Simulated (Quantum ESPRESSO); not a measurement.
# Tuning a hybrid functional on LiF (Griceite)

Aim: the gap of LiF (Griceite) for a series of mixing parameters, and the slope.

Program: Quantum ESPRESSO 7.5. Level of theory: DFT PBE, scalar-relativistic, plane waves, PseudoDojo norm-conserving pseudopotentials, table sr-pbe-0.4.1-standard, in the first sound run; inputs show where later runs differ. Results are calculated unless marked as measured.

Report form: the programs' logs are mostly left out.

### Step 1. The starting structure

It takes space group Fm-3m (No. 225, cubic). The conventional cell has a = 4.028 Å, b = 4.028 Å, c = 4.028 Å, α = 90.00°, β = 90.00°, γ = 90.00°. Nearest to Li lie 6 F at 2.01 Å. F has 6 Li at 2.01 Å nearest. Farther neighbours and most contacts between anions are not listed.

### Step 2. Ground state

The semilocal ground state, on a finer mesh, as the point of departure.

Input file scf.in:

```
&control
   calculation = 'scf'
   prefix = 'x'
   outdir = './tmp'
   pseudo_dir = './pseudo'
   tprnfor = .true.
   tstress = .true.
/
&system
   ibrav = 0
   nat = 2
   ntyp = 2
   ecutwfc = 84.0
   occupations = 'fixed'
   nbnd = 7
/
&electrons
   conv_thr = 1.0d-12
   mixing_beta = 0.7
   electron_maxstep = 100
/
ATOMIC_SPECIES
 Li      6.9400  Li.upf
 F      18.9984  F.upf
CELL_PARAMETERS angstrom
     0.000000000    2.014000000    2.014000000
     2.014000000    0.000000000    2.014000000
     2.014000000    2.014000000    0.000000000
ATOMIC_POSITIONS crystal
 Li     0.000000000   0.000000000   0.000000000
 F      0.500000000   0.500000000   0.500000000
K_POINTS automatic
 10 10 10 0 0 0
```

Run with:

```bash
OMP_NUM_THREADS=1 mpirun -n 8 pw.x -nk 8 -in scf.in > scf.out
```

Run time: 1.6 s. Hardware: 8 MPI ranks of Arm Neoverse V2, shared host; peak memory 0.08 GiB; 12 s of CPU time.

Numbers from this step:

| Property | Result |
| --- | --- |
| free energy | -870.5240 eV |
| energy per atom | -435.2620 eV |
| volume per atom | 8.169 Å³ |
| pressure | 1.740 GPa |
| gap on the ground-state mesh | 9.115 eV |

At this level the gap is 9.11 eV on the k-mesh of the self-consistent run, which can miss the band edges.

### Step 3. Hybrid run, α = 0.01

A share α of the semilocal exchange (in the screened form, of its short-range part) is replaced by exact exchange; cell, mesh and files are the same in all hybrid runs, which are listed by α.

This step: DFT HSE-type hybrid, scalar-relativistic, plane waves, PseudoDojo norm-conserving pseudopotentials, table sr-pbe-0.4.1-standard (Quantum ESPRESSO 7.5).

Edit scf.in of step 2 so:

```diff
@@ -5,4 +5,4 @@
    pseudo_dir = './pseudo'
-   tprnfor = .true.
-   tstress = .true.
+   tprnfor = .false.
+   tstress = .false.
 /
@@ -13,7 +13,13 @@
    ecutwfc = 84.0
+   input_dft = 'hse'
    occupations = 'fixed'
    nbnd = 7
+   nqx1 = 3
+   nqx2 = 3
+   nqx3 = 3
+   ecutfock = 126
+   exx_fraction = 0.01
 /
 &electrons
-   conv_thr = 1.0d-12
+   conv_thr = 1.0d-08
    mixing_beta = 0.7
@@ -32,2 +38,2 @@
 K_POINTS automatic
- 10 10 10 0 0 0
+ 6 6 6 0 0 0
```

Wall time 2.4 s (8 MPI ranks); peak memory 0.21 GiB; 18 s of CPU time.

Numbers from this step:

```
free energy                 : -870.3183 eV
energy per atom             : -435.1591 eV
gap on the mesh of this run : 9.206 eV
```

At α = 0.01 the gap is 9.206 eV.

### Step 4. Hybrid run, α = 0.05

The geometry of step 3 again, with the exact exchange changed.

Edit scf.in of step 3 so:

```diff
@@ -20,3 +20,3 @@
    ecutfock = 126
-   exx_fraction = 0.01
+   exx_fraction = 0.05
 /
```

It took 2.5 s on 8 MPI ranks; peak memory 0.21 GiB; 19 s of CPU time.

At α = 0.05 the gap is 9.573 eV, +366 meV from α = 0.01.

### Step 5. Hybrid run, α = 0.1

Against step 4, at the same geometry, the exact exchange changes.

Edit scf.in of step 4 so:

```diff
@@ -20,3 +20,3 @@
    ecutfock = 126
-   exx_fraction = 0.05
+   exx_fraction = 0.1
 /
```

Wall time 3 s (8 MPI ranks); peak memory 0.21 GiB; 23 s of CPU time.

At α = 0.1 the gap is 10.034 eV, +461 meV from α = 0.05.

### Step 6. Hybrid run, α = 0.15

Against step 5, at the same geometry, the exact exchange changes.

Edit scf.in of step 5 so:

```diff
@@ -20,3 +20,3 @@
    ecutfock = 126
-   exx_fraction = 0.1
+   exx_fraction = 0.15
 /
```

Elapsed: 3.1 s, on 8 MPI ranks; peak memory 0.21 GiB; 24 s of CPU time.

At α = 0.15 the gap is 10.498 eV, +464 meV from α = 0.1.

### Step 7. Hybrid run, α = 0.2

The geometry of step 6 again, with the exact exchange changed.

Edit scf.in of step 6 so:

```diff
@@ -20,3 +20,3 @@
    ecutfock = 126
-   exx_fraction = 0.15
+   exx_fraction = 0.2
 /
```

Wall time 3 s (8 MPI ranks); peak memory 0.21 GiB.

At α = 0.2 the gap is 10.964 eV, +466 meV from α = 0.15.

### Step 8. Hybrid run, α = 0.25

The geometry of step 7 again, with the exact exchange changed.

Edit scf.in of step 7 so:

```diff
@@ -20,3 +20,3 @@
    ecutfock = 126
-   exx_fraction = 0.2
+   exx_fraction = 0.25
 /
```

Run time: 3.1 s. Hardware: 8 MPI ranks; peak memory 0.21 GiB.

At α = 0.25 the gap is 11.432 eV, +468 meV from α = 0.2.

### Step 9. Hybrid run, α = 0.3

Against step 8, at the same geometry, the exact exchange changes.

Edit scf.in of step 8 so:

```diff
@@ -20,3 +20,3 @@
    ecutfock = 126
-   exx_fraction = 0.25
+   exx_fraction = 0.3
 /
```

The job ended after 3.5 s (8 MPI ranks; peak memory 0.21 GiB; 27 s of CPU time).

At α = 0.3 the gap is 11.903 eV, +471 meV from α = 0.25.

### Step 10. Hybrid run, α = 0.35

The geometry of step 9 again, with the exact exchange changed.

Edit scf.in of step 9 so:

```diff
@@ -20,3 +20,3 @@
    ecutfock = 126
-   exx_fraction = 0.3
+   exx_fraction = 0.35
 /
```

Elapsed: 3.5 s, on 8 MPI ranks; peak memory 0.21 GiB; 27 s of CPU time.

At α = 0.35 the gap is 12.375 eV, +472 meV from α = 0.3.

### Step 11. Hybrid run, α = 0.4

The geometry of step 10 again, with the exact exchange changed.

Edit scf.in of step 10 so:

```diff
@@ -20,3 +20,3 @@
    ecutfock = 126
-   exx_fraction = 0.35
+   exx_fraction = 0.4
 /
```

Elapsed: 3.5 s, on 8 MPI ranks; peak memory 0.21 GiB; 28 s of CPU time.

At α = 0.4 the gap is 12.848 eV, +473 meV from α = 0.35.

### Step 12. Hybrid run, α = 0.45

The geometry of step 11 again, with the exact exchange changed.

Edit scf.in of step 11 so:

```diff
@@ -20,3 +20,3 @@
    ecutfock = 126
-   exx_fraction = 0.4
+   exx_fraction = 0.45
 /
```

Wall time 3.5 s (8 MPI ranks); peak memory 0.21 GiB; 27 s of CPU time.

At α = 0.45 the gap is 13.324 eV, +476 meV from α = 0.4.

### Step 13. Results

- α = 0.01: gap 9.206 eV
- α = 0.05: gap 9.573 eV
- α = 0.1: gap 10.034 eV
- α = 0.15: gap 10.498 eV
- α = 0.2: gap 10.964 eV
- α = 0.25: gap 11.432 eV
- α = 0.3: gap 11.903 eV
- α = 0.35: gap 12.375 eV
- α = 0.4: gap 12.848 eV
- α = 0.45: gap 13.324 eV

In words: The gap grows almost linearly with the share α of exact exchange: E_g = 9.10 eV + 9.36 eV · α, with a largest miss of 13 meV. The exchange is screened beyond 1/ω with ω = 0.106 per bohr, so only its short-range part is mixed in. The gap is read on the 6×6×6 mesh, with exchange summed on 3×3×3 points; an extremum off the mesh would lower it, and a coarse exchange sum shifts gap and slope. Total energies of these runs are not comparable with the semilocal one. The pseudopotentials and their core corrections were made with PBE.

[Launcher and loader lines and one remark on files are left out of these logs.]

[Logs are printed without paths, hosts, clocks, repeated set-up lines and the standing remarks that a program may print on its own settings, such as how far it seeks lower states.]

[Hosts, paths, dates, database ids (printed as entryN), source tags and the programs' standing remarks are cut or masked in the printed files.]
